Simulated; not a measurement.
# HfO2 (P2_1/c): V_Hf, q = −2, part 2 of 2

Wanted: the geometry of V_Hf at charge −2 in HfO2 (P2_1/c), and the states that it brings. We take a cell of 96 host atoms with 1 Hf taken out.

Plane-wave PAW DFT, r2SCAN; relaxation and single points of a defect supercell at fixed charge in a uniform background.

So far: Starting point; Relaxation, r2SCAN.

## (3) Single point on the relaxed structure

Level of this step: plane-wave PAW DFT, r2SCAN; single point of a charged defect supercell on the structure relaxed with r2SCAN; PAW set soft_1.

Defect states can disperse in a cell of this size, so the energy is taken again at a 2×2×2 shifted mesh, on the relaxed structure. This run also reports how far each state near the gap is spread.

The sampling is now a 2×2×2 shifted mesh.

File qm2.point/input.yaml:

```yaml
crystal:
  checkpoint: "../qm2.relax.run"
  host: checkpoint
total_charge: -2
basis:
  ecutwfc: 500
  xc_grid: 2
hamiltonian:
  xc: r2scan
  pseudopotentials: { kind: paw, paw: { folder: soft_1 } }
kpoints:
  mp_grid: { grid: [2, 2, 2], shift: [0.5, 0.5, 0.5] }
scf:
  occupations: { method: fermi_dirac, width: 0.01 }
  max_iter: 100
output:
  forces: true
  eigenvalues: true
  charged_corrections:
    epsilon: [[5.04, 0.0, 0.14], [0.0, 5.07, 0.0], [0.14, 0.0, 4.75]]
    static_epsilon: [[20.65, 0.0, 1.35], [0.0, 18.84, 0.0], [1.35, 0.0, 15.26]]
    defect_position: [0.638089, 0.520914, 0.604131]
  eigenstates: { localisation: true }
  populations: true
checkpoint:
  read: "../qm2.relax.run"
  write: "../qm2.point.run"
  compress: false
  write_wavefunctions: false
  write_every: 100000
```

On the command line:

```sh
$ dft run input.yaml --threads 10 --pin off --max-ram 37683MiB --backend cuda --events-out ev --progress --plain --runs-dir out
```

Numbers of over 12 decimals in the logs are rounded to 6 here.

Log:

```text
[...]
crystal.checkpoint: the structure is that of <dir>, a `relax` run, at its step 11: its result, under r2scan at a charge of -2 e; 95 atoms read, 0 with a starting moment; crystal.structure_sha256 for this input is
[...]
GPU FFT provider: cuFFT
GPU libraries: cuBLAS 13.8.2, cuFFT 12.4.0, cuSOLVER 12.3.4
Crystal: 95 atoms, lattice volume = 1107.655 Å³
Basis set: ecut = 500 eV, 28081 PW (Γ), exchange–correlation on 150×160×160 points (8 copies of the dense FFT grid, shifted against one another)
Bands: 716, of which v1, the nominal top of the filled ones, is band 596 counted from 1 (595 counted from 0)
Symmetry: 1 space group operations
[...]
k-points: 4 of 8 (time reversal used)
[...]
Stability of the state it starts from, as read at its close in the unpolarized treatment: not read negative (Ritz values of 1 − χ₀K, real part plus size of imaginary part, from 1.1 to 1.2, by its mixing steps under no symmetry)
[...]
GPU buffer pool allocated for 480000 grid points (all kernels)
[...]
SCF iter  16: F=-524292.294223 eV  HF=-524292.294223 eV  |F-HF|=4.68e-8  |Δ(HF+E_count)|=   1.36e-8  Δρ=1.86e-6  dr2=5.10e-8  dr2_τ=2.02e-9  ethr=8.39e-12  ⟨swp⟩=4.0  Hψ=7655  notcnv=0
SCF 1 converged in 16 iterations: F = -524292.294223 eV  dr2 = 5.10e-8
[...]
SCF converged after 16 iterations
Free energy (F): -524292.294223 eV
[...]
Internal energy: -524292.284103 eV  (E = F + TS)
E sigma→0 (E₀):  -524292.289163 eV
Entropy (-TS):   -0.010120 eV (-0.107 meV/atom)
Fermi energy:    12.083635 eV
[...]
--- Forces (eV/Å), atoms counted from 1 ---
  atom   1  Hf     0.05633519     0.01966769     0.02730694
  atom   2  Hf     0.08387237     0.03912006    -0.01898982
  [... 19 atoms left out ...]
  atom  22  O      0.01288834     0.02307115    -0.03518237
  [... 30 atoms left out ...]
  atom  53  O      0.01564487    -0.01021018     0.02531886
  [... 14 atoms left out ...]
  atom  68  O      0.03412180     0.00315328     0.00945800
  [... 15 atoms left out ...]
  atom  84  O     -0.05007602    -0.01991668    -0.01468758
  atom  85  Hf     0.01961914    -0.01174548    -0.07398587
  [... 1 atom left out ...]
  atom  87  Hf    -0.04001974    -0.02326951     0.02142910
  [... 1 atom left out ...]
  atom  89  O      0.00405318    -0.02384554     0.01708294
  atom  90  O     -0.02059974    -0.00421294    -0.01352050
  [... 1 atom left out ...]
  atom  92  O     -0.00571050     0.03717868     0.01539995
  [... 3 atoms left out ...]
  max |Σ_I F_I| component: 1.86e-3 eV/Å
[...]
F Makov-Payne    = n/a  (the rows are of the electrons' constant alone; dft place-levels tells what screens the charge)
[...]
--- Band table (eV) ---
[...]
[... further k-points left out ...]
--- Löwdin populations: 95 sites ---
  site symbol       q [e]
     0     Hf     24.5192
     1     Hf     24.5139
  [... 19 atoms left out ...]
    21      O      6.5442
  [... 30 atoms left out ...]
    52      O      6.6663
  [... 14 atoms left out ...]
    67      O      6.6705
  [... 15 atoms left out ...]
    83      O      6.5751
    84     Hf     24.5121
  [... 1 atom left out ...]
    86     Hf     24.4962
  [... 1 atom left out ...]
    88      O      6.6743
    89      O      6.6727
  [... 1 atom left out ...]
    91      O      6.5753
  [... 3 atoms left out ...]
  spilling = 0.002757 (of n_electrons = 1192.000000)
```

Wall time 14 s (1 × NVIDIA H100 80GB HBM3 with 10 threads of AMD EPYC 7R13 (Zen 3), shared host); peak memory 3.9 GiB.

Reading the cycles: dr2 is the Hartree energy of the density residual (eV), the measure of convergence; HF is the Harris–Foulkes estimate of the energy, which meets the free energy F at convergence.

Under r2SCAN at a 2×2×2 shifted mesh the largest force component on this structure is 0.12 eV/Å, so it isn't at rest in these settings.

From eigenstates.tsv, first k-point; energies on the run's zero. The participation number counts the atoms that a state is spread over, of 95; bands count from 0.

```
spin  band  energy (eV)  occupation  participation  largest share on  share
both   590       11.807        2.00           25.7               O84   0.12
both   591       11.847        2.00           23.4               O68   0.11
both   592       11.906        2.00           14.8               O92   0.21
both   593       11.957        2.00           21.7               O89   0.09
both   594       11.981        2.00           29.9               O92   0.06
both   595       12.050        1.94           19.7               O22   0.14
both   596       12.114        0.09           14.0               O92   0.16
both   597       16.900        0.00           47.7              Hf52   0.05
both   598       17.015        0.00           50.1              Hf74   0.06
both   599       17.113        0.00           57.3               Hf4   0.04
both   600       17.222        0.00           45.7               Hf3   0.05
```

Löwdin populations of the atoms near the centre, and their excess over far atoms of the same element, which can also hold differences between inequivalent host sites (the log counts sites from 0):

```
atom  distance from the centre (Å)  electrons  excess
 O92                          2.12      6.575  -0.138
 O22                          2.22      6.544  -0.170
 O68                          2.32      6.671  -0.043
 O84                          2.40      6.575  -0.139
 O53                          2.42      6.666  -0.047
 O90                          2.42      6.673  -0.041
 O89                          2.45      6.674  -0.039
 Hf2                          3.23     24.514  -0.006
```

From the caveats of place-levels on the r2SCAN run of this state at a 2×2×2 shifted mesh, each cut to its opening words:

- charge −2: it parts from the run at its places by a charge that spreads by about 3.6 Å along one vector (1.7 Å or more is wide), by its potential at epsilon [[5.04, 0, [...]
- charge −2: its displacements don't fall off away from the defect: farther atoms stand 0.019 Å off the host's places

## (4) Summary of results

```json
{
 "charge": "−2",
 "total moment": "none, the run has no spin polarisation",
 "energy over the lowest state of this charge, uncorrected": "0.70 eV",
 "energy gained in the first finished relaxation of this state as set up": "4.30 eV, from the randomly displaced start",
 "largest displacement from the ideal sites": "0.32 Å",
 "atoms nearest to the centre": "O 2.12, O 2.22, O 2.32, O 2.40, O 2.42, O 2.42, O 2.45 Å",
 "correction by place-levels, image charge and alignment (r2SCAN)": "1.37 eV",
 "states at the filling edge": "filled in part"
}
```

In words: At charge −2 the cell relaxes by 4.30 eV from its start (a figure that depends in part on that start) in its first finished relaxation; after the last one (r2SCAN) atoms stand up to 0.32 Å from the ideal sites. place-levels (r2SCAN) holds charge −2 at 2 μB (lowest) and 0 μB (0.75 eV over the lowest), and puts (−1/−2) at 0.58 eV and (−2/−3) at 0.86 eV above the valence top, with a gap of 4.60 eV. Another run of this charge, with another spin or start, lies 0.70 eV lower under r2SCAN at a 2×2×2 shifted mesh, so this is not the ground state. The energy fell by 4.304 eV from the randomly displaced start; against the sites as typed, O84 ends farthest off, by 0.32 Å, once the mean shift is taken out. Under r2SCAN at a 2×2×2 shifted mesh, some levels at the filling edge are filled in part, under a smearing of 0.01 eV. Keep in mind: r2SCAN makes the gap too small and tends to spread out bound carriers; spin–orbit coupling, which can matter with heavy atoms, is left out; force components of up to 0.12 eV/Å remain in a run at the final settings.

[Logs are printed without paths, hosts, clocks, repeated set-up lines and the standing remarks that a program may print on its own settings, such as how far it seeks lower states.]

[Hosts, paths, dates, database ids (printed as entryN), source tags and the programs' standing remarks are cut or masked in the printed files.]

[A defect's name tells the site on which it was built; relaxed atoms can leave that site.]

[For some hosts the program warned that the k-mesh of the response run may be too coarse for force constants and the static dielectric constant; such warnings are not shown here.]
